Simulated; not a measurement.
# The ZnS/CdS superlattice along [001]: levels across the interface, part 2 of 3

Aim: core levels and layer-resolved states across the ZnS/CdS superlattice along [001]. Spin–orbit coupling is left out of the bands throughout.

DFT, LDA, plane-wave PAW, scalar-relativistic; PAW set soft_1.

So far: The starting structure; Relaxing the atoms.

### 3. Layer-resolved bands, DOS and potential

The main run: states along the in-plane path, weighed by the side they lie on, with the projected DOS and the planar potential.

input.yaml reads:

```yaml
crystal:
  lattice:
    - [3.8212050455, 0.0, 0.0]
    - [0.0, 3.8212050455, 0.0]
    - [0.0, 0.0, 22.8421976383]
  atoms:
    - { symbol: Zn, position: [0.0, 0.0, -0.0015954513] }
    - { symbol: S, position: [0.5, 0.0, 0.0551119163] }
    - { symbol: Zn, position: [0.5, 0.5, 0.1117368133] }
    - { symbol: S, position: [0.0, 0.5, 0.1683899914] }
    - { symbol: Zn, position: [0.0, 0.0, 0.2249957742] }
    - { symbol: S, position: [0.5, 0.0, 0.2816081438] }
    - { symbol: Zn, position: [0.5, 0.5, 0.338209412] }
    - { symbol: S, position: [0.0, 0.5, 0.3943814315] }
    - { symbol: Cd, position: [0.0, 0.0, 0.4631097996] }
    - { symbol: S, position: [0.5, 0.0, 0.5313960619] }
    - { symbol: Cd, position: [0.5, 0.5, 0.5997543619] }
    - { symbol: S, position: [0.0, 0.5, 0.6681713758] }
    - { symbol: Cd, position: [0.0, 0.0, 0.7365447619] }
    - { symbol: S, position: [0.5, 0.0, 0.8049627186] }
    - { symbol: Cd, position: [0.5, 0.5, 0.8733141495] }
    - { symbol: S, position: [0.0, 0.5, 0.9421428521] }
kpoints:
  mp_grid: { grid: [6, 6, 1] }
scf:
  occupations: { method: fermi_dirac, width: 0.02 }
  n_extra_bands: 18
hamiltonian:
  xc: lda
  pseudopotentials: { kind: paw, paw: { folder: soft_1 }, xc_functional: pbe }
output:
  forces: true
  stress: true
  write_potential: true
  volumetric_format: []
  dos:
    projected: true
    de: 0.05
    e_range: [-30, 12]
    nscf_kmesh: { grid: [10, 10, 2] }
    method: { smearing: { sigma: 0.1, scheme: gaussian } }
  eigenstates:
    kpoints:
      - [0.5, 0.5, 0.0]
      - [0.46428571, 0.46428571, 0.0]
      - [0.42857143, 0.42857143, 0.0]
      - [0.39285714, 0.39285714, 0.0]
      - [0.35714286, 0.35714286, 0.0]
      - [0.32142857, 0.32142857, 0.0]
      # [... 26 more points ...]
      - [0.5, 0.4, 0.0]
      - [0.5, 0.45, 0.0]
    e_range: [-8.0, 6.0]
    unfold:
      supercell_matrix: [[1, 0, 0], [0, 1, 0], [0, 0, 1]]
      layers: { axis: 3, edges: [0.11307, 0.29076, 0.60346, 0.79076] }
```

Run with:

```sh
$ dft run input.yaml --threads 4 --pin off --max-ram 11264MiB --backend cpu --events-out ev --progress --plain --runs-dir out
```

Numbers of over 12 decimals in the logs are rounded to 6 here.

Output:

```text
[...]
Crystal: 16 atoms, lattice volume = 333.533 Å³
Basis set: ecut = 420 eV, 6517 PW (Γ)
Bands: 106, of which v1, the nominal top of the filled ones, is band 88 counted from 1 (87 counted from 0)
Symmetry: 4 space group operations
[...]
k-points: 16 of 36
[...]
SCF iter   1: F=—  HF=-52424.981043 eV  |F-HF|=—  |Δ(HF+E_count)|=         —  Δρ=2.91e-2  dr2=2.22e0  ethr=3.10e-3  ⟨swp⟩=6.8  Hψ=7245  notcnv=0  defer=38
[...]
SCF iter  11: F=-52424.269101 eV  HF=-52424.269101 eV  |F-HF|=8.29e-9  |Δ(HF+E_count)|=   3.73e-8  Δρ=2.91e-6  dr2=1.80e-8  ethr=5.68e-11  ⟨swp⟩=18.9  Hψ=14455  notcnv=0
SCF 1 converged in 11 iterations: F = -52424.269101 eV  dr2 = 1.80e-8
[...]
NSCF: frozen V_eff on 72 k-points
[...]
SCF converged after 11 iterations
Free energy (F): -52424.269101 eV
[...]
Internal energy: -52424.269101 eV  (E = F + TS)
E sigma→0 (E₀):  -52424.269101 eV
Fermi energy:    7.784692 eV
[...]
--- Forces (eV/Å), atoms counted from 1 ---
  atom   1  Zn    -0.00000000     0.00000000    -0.00102193
  atom   2  S     -0.00000000     0.00000000    -0.00358597
  atom   3  Zn     0.00000000     0.00000000     0.00150536
  atom   4  S     -0.00000000     0.00000000    -0.00532555
  atom   5  Zn    -0.00000000     0.00000000    -0.00073752
  atom   6  S     -0.00000000     0.00000000    -0.00712748
  atom   7  Zn     0.00000000     0.00000000     0.00037297
  atom   8  S     -0.00000000     0.00000000    -0.01841355
  atom   9  Cd    -0.00000000     0.00000000    -0.01484009
  atom  10  S      0.00000000     0.00000000     0.00811096
  atom  11  Cd     0.00000000     0.00000000     0.00687889
  atom  12  S     -0.00000000     0.00000000    -0.00411886
  atom  13  Cd     0.00000000     0.00000000     0.00492668
  atom  14  S     -0.00000000     0.00000000    -0.00393066
  atom  15  Cd     0.00000000     0.00000000     0.01765754
  atom  16  S      0.00000000     0.00000000     0.01964938
  max |Σ_I F_I| component: 1.82e-7 eV/Å
--- Stress (GPa, compression-positive) ---
        1.157023       0.000000       0.000000
        0.000000       1.173793       0.000000
        0.000000       0.000000      -0.047859
  P = ⅓ Tr σ = 0.7610 GPa (7.610 kbar)
--- Band table (eV; the first three rows and the last of 16) ---
  k-point 0: bands = [... 84 lower, 6.7675, 6.8815, 7.1573, 7.1576, 8.3966, 9.5636, 9.7555, 10.1776, ... 14 higher]
  k-point 1: bands = [... 84 lower, 6.6525, 6.7575, 6.7991, 7.0918, 9.3150, 9.8355, 10.2219, 10.5998, ... 14 higher]
  k-point 2: bands = [... 84 lower, 6.2606, 6.4921, 6.6781, 6.8831, 9.9988, 10.0265, 10.3899, 10.5112, ... 14 higher]
  k-point 15: bands = [... 84 lower, 4.6948, 4.6953, 4.7832, 4.8036, 10.1134, 10.1170, 10.9003, 10.9039, ... 14 higher]
```

The job ended after 85 s (4 threads of Intel Xeon Platinum 8488C (Sapphire Rapids), shared host; peak memory 2 GiB; 5.6 min of CPU time).

Numbers from this step:

```
pressure                                       : 0.7610 GPa
gap on the k-mesh                              : 1.239 eV
zero of energy                                 : valence-band maximum
share of occupied states in no projected shell : 0.0115 of the occupied states in the window
```

A(k,E), total over k along the path and E. Zero: valence-band maximum.

Ten even steps from '0' (0.2 eV⁻¹) to '9' (16.5 eV⁻¹), each cell a mean:
```
01112222222222222222222334432100000
22112223443211111233211111223332222
22333343333222122211100001122233322
33334432222322222211112111122322233
33332211111122222222211222222233333
11110000011111111111122111110000111
00000000000001111110000000000000000
00000000000000000000000000000000000
00000000000000000000000000000000000
00000000000000000000000000000000000
00000000001123332211110000000000000
00000001233333333333333333210000000
00001233333334443434444444553100000
11245443333443334322222233345554211
88753333333222222232211111124555788
44333333321111111112111100001123344
11222221111000000111111101111111111
22233222111111111111212222222333222
33322221111111111112222233222233333
33322222111111111111222333322222233
99999998888888888888899999999999999
66666666677777777777666666666666666
```
Columns: k along the path (Å⁻¹) from 0 to 2.81; rows upwards: E (eV) from -7.07 to 6.33.

A(k,E), ZnS middle over k along the path and E. Zero: valence-band maximum.

Ten even steps from '_' (0.04 eV⁻¹) to '@' (5.68 eV⁻¹), each cell a mean:
```
______..............____..........................::::::..____________
........______..::::....____________....____________......::::........
..........::::::::::::..__________....______________..................
........::..........::::::......::..______......______....::..........
........____________......::::::......::::............______..........
________________________............__________________________________
______________________________________________________________________
______________________________________________________________________
______________________________________________________________________
______________________________________________________________________
______________________..............__________________________________
________________........::......::....::::..........__________________
__________..::............::::::..::....::::------==--::....__________
____..::::::::........::::......::..................::--::::::::..____
--==--::..........::::::::::::::::::::......__________..::--::::--==--
--::::::..::::::::::......................________________..::::::::--
______..............________________..____..__________________________
______....................______..........__....................______
------::::::........________________......::..........::::::::--------
------::::::::::........................::::::--------::::::::::------
@@@@@@@@@@@@@@%%%%%%%%%%%%%%%%%%%%%%%%%%%%@@@@@@@@@@@@@@@@@@@@@@@@@@@@
++++++++********############################****************++++++++++
```
Columns: k along the path (Å⁻¹) from 0 to 2.81; rows upwards: E (eV) from -7.07 to 6.33.

A(k,E), CdS middle over k along the path and E. Zero: valence-band maximum.

Values in eV⁻¹, 12 rows by 16 columns, each cell a mean:
```
0.33 0.44 0.67 0.96 1.12 0.79 0.64 0.73 0.91 0.84 0.87 0.96 0.87 0.56 0.33 0.33
0.83 0.97 0.97 0.83 0.73 0.64 0.61 0.59 0.53 0.48 0.31 0.27 0.48 0.81 0.96 0.83
1.07 1.04 0.86 0.64 0.39 0.46 0.55 0.51 0.39 0.38 0.46 0.53 0.73 0.93 1.07 1.07
0.27 0.15 0.09 0.09 0.29 0.36 0.33 0.34 0.42 0.42 0.42 0.39 0.18 0.09 0.14 0.27
0.05 0.05 0.04 0.04 0.06 0.18 0.29 0.24 0.10 0.07 0.07 0.07 0.05 0.04 0.04 0.05
0.04 0.05 0.06 0.08 0.17 0.44 0.67 0.54 0.40 0.34 0.27 0.20 0.09 0.06 0.05 0.04
0.10 0.13 0.36 0.77 1.06 1.14 1.16 1.17 1.17 1.17 1.10 1.08 0.97 0.32 0.13 0.10
1.25 1.37 1.30 1.20 1.16 0.98 0.75 0.85 0.79 0.57 0.67 0.72 0.94 1.55 1.44 1.25
1.04 0.95 0.94 0.71 0.47 0.34 0.31 0.33 0.48 0.58 0.40 0.36 0.37 0.47 0.80 1.04
0.97 0.90 0.72 0.57 0.42 0.34 0.33 0.33 0.43 0.62 0.75 0.83 0.90 0.97 0.99 0.98
0.14 0.13 0.13 0.13 0.15 0.16 0.17 0.17 0.17 0.21 0.33 0.35 0.27 0.18 0.14 0.14
0.94 0.83 0.58 0.32 0.17 0.05 0.05 0.05 0.12 0.22 0.39 0.48 0.57 0.72 0.87 0.94
```
Columns: k along the path (Å⁻¹) from 0 to 2.81; rows upwards: E (eV) from -7.07 to 6.33.

Peaks of A(k,E) at the labelled points: for each region the eleven nearest the zero at most, each over 6 % of that point's highest, less those above the energy where the solved bands run out; weight and spread sum the levels within three half widths or 0.3 eV, so near peaks share levels. Peaks of the spectral function, the first 40 of 87 rows:

```tsv
point	weight on	E (eV)	A (1/eV)	weight near the peak	rms spread of levels (eV)
M	total	-6.37	19.18	23	0.31
M	total	-5.07	7.689	4	0.029
M	total	-4.13	7.437	4	0.008
M	total	-2.65	16.99	16	0.201
M	total	2.97	3.948	2	0.002
M	total	3.79	10.28	8	0.259
M	total	4.45	6.495	4	0.089
M	total	5.19	4.351	4	0.243
M	total	5.65	4.058	4	0.243
M	ZnS middle	-6.35	6.677	7.371	0.281
M	ZnS middle	-5.07	2.828	1.563	0.023
M	ZnS middle	-2.93	3.032	3.151	0.228
M	ZnS middle	2.97	0.55	0.264	0.002
M	ZnS middle	3.79	1.677	1.127	0.203
M	ZnS middle	4.53	1.195	0.68	0.075
M	ZnS middle	5.19	1.053	1.077	0.244
M	ZnS middle	5.65	1.099	1.077	0.244
M	CdS middle	-6.87	2.251	1.445	0.041
M	CdS middle	-4.13	2.184	1.323	0.006
M	CdS middle	-2.61	3.386	2.701	0.14
M	CdS middle	2.97	0.882	0.465	0.002
M	CdS middle	3.79	2.035	1.764	0.278
M	CdS middle	4.39	1.361	1.439	0.317
M	CdS middle	5.17	0.603	0.431	0.238
M	CdS middle	5.65	0.399	0.431	0.238
Γ	total	-4.25	3.793	2	0.013
Γ	total	-2.87	4.605	4	0.192
Γ	total	-2.51	5.17	6	0.326
Γ	total	-2.09	5.614	6	0.311
Γ	total	-1.73	6.216	10	0.342
Γ	total	-1.31	9.353	8	0.22
Γ	total	-0.41	8.509	7	0.192
Γ	total	1.25	2.106	1	0
Γ	total	2.55	3.319	3	0.256
Γ	total	3.63	5.421	6	0.243
Γ	total	3.95	6.051	7	0.351
Γ	ZnS middle	-4.99	0.483	0.118	0
Γ	ZnS middle	-4.25	0.802	0.4	0.011
Γ	ZnS middle	-2.51	1.944	1.716	0.259
Γ	ZnS middle	-1.31	1.683	1.281	0.196
```

The DOS has structure finer than the step of the table below, so its rows give means over 1 eV, whole bins alone (the curve runs from -15.2 to 5.81 eV). Peaks (eV: height): total -8.0: 56.5, -7.6: 62.9, -6.6: 60.4, -6.2: 62.7; S 3p -6.6: 4.88, -4.9: 6.44, -1.9: 14.2, -1.5: 13.4; Zn 3d -6.6: 54.4, -6.2: 60.7; Cd 4d -8.0: 51.6, -7.6: 61.0; S 3s -12.3: 27.3.

* holds the states left over by the projection beside any projected weight of its own, shared among the starred shells. The DOS by E, zero at the valence-band maximum; means over each step; 7 of 9 lines; values in states/eV/cell:

```tsv
E (eV)	total	S 3p	Zn 3d	Cd 4d	S 3s	Cd 5s	Zn 4s
-14	0.0221	7.2e-5	6.1e-5	0	0.0138	3.5e-4	0.00766
-13	5.88	0.0385	0.110	0.148	4.41	0.453	0.700
-12	10.1	0.0269	0.311	0.596	8.56	0.331	0.223
-11	0	0	0	0	0	0	0
-10	0	0	0	0	0	0	0
-9	0	0	0	0	0	0	0
-8	33.0	1.63	0.180	30.8	0.0948	0.137	0.0438
-7	22.6	1.56	13.9	6.35	0.364	0.117	0.196
-6	24.5	0.783	22.9	0.237	0.251	0.0596	0.219
-5	7.06	4.25	0.688	0.142	0.241	0.652	0.994
-4	5.81	3.44	0.415	0.281	0.379	0.928	0.263
-3	8.95	7.17	0.441	0.296	0.263	0.247	0.163
-2	13.8	11.8	0.466	0.480	0.149	0.141	0.0998
-1	10.8	9.49	0.349	0.435	0.0608	0.0551	0.0318
0	1.53	1.37	0.0448	0.0766	0.00402	0.00389	0.00135
1	0.0165	0.00178	0	0	0.00506	0.00781	0.00154
2	0.329	0.0732	5.0e-4	0.00156	0.0723	0.142	0.0269
3	3.71	0.622	0.00446	0.00843	0.351	1.07	0.392
4	10.1	1.63	0.0168	0.0194	0.441	1.66	1.59
5	8.79	1.34	0.0119	0.0144	0.128	0.922	1.11
```

Sums over each group's atoms; a table of it gives point samples, which can step over narrow peaks. Table of DOS of the group by E, zero at the valence-band maximum; 7 of 14 lines; values in states/eV:

```tsv
E (eV)	other atoms: S 3p	other atoms: Zn 3d	other atoms: Cd 4d	other atoms: S 3s	ZnS middle: Zn 3d	CdS middle: Cd 4d	ZnS middle: S 3p
-14	0	0	0	0	0	0	0
-13	0.0240	0.0397	0.0267	2.11	0.0169	0.00300	0.00877
-12	0.00468	0.120	0.134	2.31	0.0431	0.0409	8.6e-4
-11	0	0	0	0	0	0	0
-10	0	0	0	0	0	0	0
-9	0	0	0	0	0	0	0
-8	2.52	0.146	31.7	0.0562	0.00344	10.3	1.4e-4
-7	0.228	0.831	3.62	0.376	0.398	1.90	0.0713
-6	0.397	14.6	0.205	0.388	5.28	0.0115	0.0863
-5	4.30	0.726	0.130	0.205	0.294	0.0274	1.03
-4	2.40	0.293	0.208	0.276	0.0839	0.0738	0.248
-3	5.86	0.348	0.226	0.179	0.119	0.0654	1.10
-2	9.46	0.368	0.397	0.139	0.121	0.141	1.49
-1	7.31	0.260	0.337	0.0417	0.0901	0.112	1.14
0	0.538	0.0153	0.0333	5.2e-4	0.00437	0.0126	0.0556
1	2.1e-4	0	0	0.00106	0	0	0
2	0.0563	4.2e-4	0.00146	0.0486	7.3e-5	6.0e-4	0.00196
3	0.588	0.00349	0.00741	0.335	9.0e-4	0.00276	0.0272
4	1.28	0.0131	0.0149	0.303	0.00443	0.00493	0.192
5	0.840	0.00801	0.00886	0.0715	0.00287	0.00297	0.178
```

This run's widths, added to any smearing of the DOS itself: Gaussian 0.35 eV, Lorentzian 0.2 eV plus 0.08 an eV of depth. The intensity by binding energy, zero at the valence-band maximum; values in % of the maximum within 13 eV:

```tsv
binding energy (eV)	21.2 eV	150 eV	1486.7 eV	5414.7 eV	9251.7 eV
-1	1.78	0.567	0.677	0.654	0.745
0	8.84	1.70	1.87	1.72	1.88
1	45.8	7.45	7.48	6.83	7.48
2	54.5	9.23	9.19	8.92	10.4
3	35.5	7.51	7.50	8.00	10.3
4	22.1	7.42	7.82	9.90	14.7
5	25.8	14.3	11.9	12.4	17.1
6	43.5	71.7	41.7	25.1	23.5
7	63.1	49.4	61.8	52.1	51.3
8	88.1	14.1	87.4	87.9	87.9
9	15.8	4.00	15.8	16.1	16.6
10	5.22	2.05	5.81	6.73	7.97
11	2.64	1.80	4.71	7.61	11.0
12	-	3.94	11.0	23.7	37.8
13	-	3.18	8.98	20.3	33.0
14	-	1.07	2.80	5.76	9.13
15	-	0.553	1.33	2.41	3.67
```

Maxima picked by a test of local sharpness, so broad peaks and shoulders can be missing; peaks within 0.45 eV of a curve's cut are left out. Valence peaks, by row:

```tsv
photon energy (eV)	binding energy (eV)	height (% of the maximum within 13 eV)	main shell	its share (%)
21.2	7.719	100	Cd 4d	89.3
21.2	6.569	64.2	Zn 3d	58.81
21.2	4.769	26.98	S 3p	73.53
21.2	1.719	55.77	S 3p	92.91
150	12.37	4.812	S 3s	66.5
150	6.369	100	Zn 3d	97.86
1487	12.42	13.66	S 3s	73.29
1487	7.719	100	Cd 4d	93.71
1487	6.569	61.67	Zn 3d	67.32
5415	12.42	30.6	S 3s	83.78
5415	7.719	100	Cd 4d	95.44
5415	4.819	12.68	Cd 4d	27.01
9252	12.42	49.42	S 3s	85.3
9252	7.719	100	Cd 4d	94.39
9252	4.669	18.45	Cd 5s	33.06
```

The planar mean, electrostatic potential oscillates, so the rows of the table below give means over windows of 1 Å about each position, cut where the curve ends. Its first 14 maxima inside the range that stand out by 2 % of the span (Å: eV): 0.7: -2.69, 1.9: -2.68, 3.3: -2.69, 4.4: -2.69, 5.9: -2.69, 7.0: -2.70, 8.4: -2.70, 9.7: -0.993, 11.4: -0.974, 12.8: -0.963, 14.6: -0.960, 16.0: -0.947, 17.7: -0.980, 19.1: -0.948. Its first 14 minima: 1.3: -3.48, 2.6: -5.43, 3.9: -3.48, 5.1: -5.43, 6.4: -3.49, 7.7: -5.42, 9.0: -3.25, 10.6: -3.52, 12.1: -2.98, 13.7: -3.51, 15.3: -2.98, 16.8: -3.50, 18.4: -2.97, 20.0: -3.51.

From the valence-band maximum. Planar mean, electrostatic potential against z; means over each step:

```tsv
z (Å)	planar mean, electrostatic potential (eV)
0	-4.27
1	-3.13
2	-3.56
3	-3.78
4	-3.16
5	-4.37
6	-3.16
7	-3.27
8	-4.16
9	-2.89
10	-1.97
11	-2.27
12	-2.47
13	-1.80
14	-2.52
15	-2.28
16	-1.74
17	-2.74
18	-2.07
19	-1.80
20	-2.87
21	-1.96
22	-3.11
```

The intensity has structure finer than the step of the table below, so its rows give means over 1 eV, whole bins alone (the curve runs from -15.2 to 1.41 eV). Peaks (eV: height): Zn L-alpha -6.4: 100.0; S K-beta -1.7: 99.9; S K-beta, E along x -1.7: 99.5; S K-beta, E along y -1.7: 99.5; S K-beta, E along z -1.8: 101.

Shapes are the site's partial DOS without matrix elements, which overweights lines from ligand s bands. Intensity against emission energy less the core level's binding energy, zero at the valence-band maximum; means over each step; values in % of the unpolarised maximum:

```tsv
emission energy less the core level's binding energy (eV)	Zn L-alpha	S K-beta	S K-beta, E along x	S K-beta, E along y	S K-beta, E along z	S L2,3
-14	0.926	0.623	0.617	0.617	0.636	15.2
-13	1.55	0.888	0.880	0.880	0.904	61.2
-12	2.03	1.09	1.07	1.07	1.12	70.4
-11	2.21	1.36	1.33	1.33	1.42	16.3
-10	3.28	2.12	2.05	2.05	2.26	5.70
-9	6.20	4.64	4.37	4.38	5.15	3.12
-8	16.4	11.2	10.7	10.7	12.3	3.50
-7	62.3	15.1	15.1	15.1	15.0	5.34
-6	76.6	18.1	18.0	18.0	18.3	4.28
-5	23.0	33.7	32.5	32.5	36.1	4.27
-4	9.40	41.2	40.6	40.6	42.3	5.56
-3	5.74	66.0	66.4	66.4	65.3	4.20
-2	4.38	96.2	95.5	95.5	97.4	2.75
-1	3.11	80.0	82.0	82.0	75.8	1.32
0	1.56	26.5	28.6	28.5	22.3	0.406
```

Window up to 5.8 eV. Shell moments, by row:

```tsv
element	shell	occupied states an atom	centre of occupied part (eV)	rms width of occupied part (eV)	centre up to the window's top (eV)	rms width up to the window's top (eV)
Zn	4s	0.7357	-7.351	3.852	-0.9296	6.436
Zn	3d	9.976	-6.276	1.081	-6.266	1.129
S	3s	1.848	-11.53	2.599	-10.54	4.516
S	3p	5.197	-2.861	1.926	-2.205	2.784
Cd	5s	0.7815	-6.456	3.758	-0.5591	5.779
Cd	5p*	0.2241	-2.747	1.931	3.912	2.527
Cd	4d	9.97	-7.575	1.327	-7.56	1.392
Zn	4p*	0.2065	-2.65	1.678	3.978	2.41
```

Recipe: projected DOS times atomic cross section and asymmetry factor (unpolarised light, 54.7° from the beam), occupied states only, Fermi edge at 300 K, a Lorentzian width of 0.2 eV growing by 0.08 eV per eV of binding energy, and a resolution of 0.35 eV. Curves are cut 10 eV under the photon energy, above any shell that the free atom's threshold puts out of reach, or at the lower edge of the window: 11.2 eV at 21.2 eV, 15.2 eV at 150 eV, 15.2 eV at 1486.7 eV, 15.2 eV at 5414.7 eV and 15.2 eV at 9251.7 eV. A star in tables and legends marks shells that hold the states left over by the projection (1.1 % of the filled ones), a stand-in for orbitals that the files don't project on. Matrix elements of the solid and inelastic losses aren't modelled, nor non-dipole terms, which matter above 3 keV.

Share of each shell in the spectrum's area (%), by photon energy:

```tsv
shell	21.2 eV	150 eV	1486.7 eV	5414.7 eV	9251.7 eV
Zn 4s	0.0	0.2	0.7	2.6	4.5
Zn 3d	15.8	78.7	25.3	10.4	6.5
S 3s	0.0	3.8	8.3	20.6	29.0
S 3p	45.6	11.4	6.1	4.8	4.1
Cd 5s	0.0	0.1	0.7	3.2	6.2
Cd 4d	38.3	5.8	58.9	58.1	49.2
```

Cross sections used, in Mb an electron:

```tsv
shell	21.2 eV	150 eV	1486.7 eV	5414.7 eV	9251.7 eV
Zn 4s	0.018	0.016	4.0e-4	2.8e-5	7.9e-6
Zn 3d	0.39	0.51	0.0011	8.0e-6	8.4e-7
S 3s	-	0.067	9.8e-4	4.3e-5	1.0e-5
S 3p	1.1	0.071	2.5e-4	3.5e-6	5.0e-7
Cd 5s	0.0084	0.012	3.6e-4	3.2e-5	1.0e-5
Cd 4d	0.96	0.037	0.0026	4.5e-5	6.4e-6
```

Regions along c: ZnS middle from 2.6 to 6.6 Å, CdS middle from 13.8 to 18.1 Å.

The largest force component on a free atom is 0.020 eV/Å, so the atoms are at rest for these settings too.

(Continued in part 3 of 3.)

[Logs are printed without paths, hosts, clocks, repeated set-up lines and the standing remarks that a program may print on its own settings, such as how far it seeks lower states.]

[Hosts, paths, dates, database ids (printed as entryN), source tags and the programs' standing remarks are cut or masked in the printed files.]

[Maps of the electrostatic potential energy from the program leave out the sawtooth potential of an applied field or a dipole correction, so their vacuum need not be flat; work functions include it.]
